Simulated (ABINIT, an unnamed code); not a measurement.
An input for ABINIT 10.8.3 (TlBr (Fm-3m)):

```
acell 3*1.0 Angstrom
rprim 
  0.000000000000 3.342041763500 3.342041763500
  3.342041763500 -0.000000000000 3.342041763500
  3.342041763500 3.342041763500 0.000000000000
ntypat 2
znucl 81 35
natom 2
typat 1 2
xred 
  0.000000000000 0.000000000000 0.000000000000
  0.500000000000 0.500000000000 0.500000000000
pp_dirpath "pseudos"
pseudos "Tl.upf, Br.upf"
ecut 27
ngkpt 4 4 4
nshiftk 1
shiftk 0 0 0
kptopt 1
chksymbreak 0
istwfk *1
occopt 1
irdwfk 1
optdriver 4
nband 100
gwcalctyp 0
ecutsigx 27
symsigma 1
nkptgw 2
kptgw 
  0.5000000000 0.0000000000 0.0000000000
  0.0000000000 0.0000000000 0.0000000000
bdgw 
  8 13
  8 13
ecuteps 5.2
irdscr 1
ppmodel 1
indata_prefix "in"
outdata_prefix "out"
tmpdata_prefix "tmp"
```

```sh
OMP_NUM_THREADS=1 mpirun -n 4 abinit run.abi > log
```

**Question.** How long will it take on 4 MPI ranks of Arm Neoverse N1, shared host, and how much memory?

It took 26 s; on shared hardware allow 13 s to 52 s. Peak host memory was 0.93 GiB.

[Paths, hosts, dates, memory and timing lines, banners, echoed tables and standing remarks are left out of the program output.]

[Logs are printed without paths, hosts, clocks, repeated set-up lines and the standing remarks that a program may print on its own settings, such as how far it seeks lower states.]

[Runs of the session that timed out or met a known fault of the program may be left out.]

[Hosts, paths, dates, database ids (printed as entryN), source tags and the programs' standing remarks are cut or masked in the printed files.]

[G0W0 gaps are taken among the corrected bands and points alone; a level outside them can change the order at an edge.]

[Where the unnamed code stands beside ABINIT at settings called matched, ABINIT's density can come from a denser mesh and the files from another edition; pairs whose starting gaps differed by over 0.03 eV were left out, so agreement reads better than it is.]
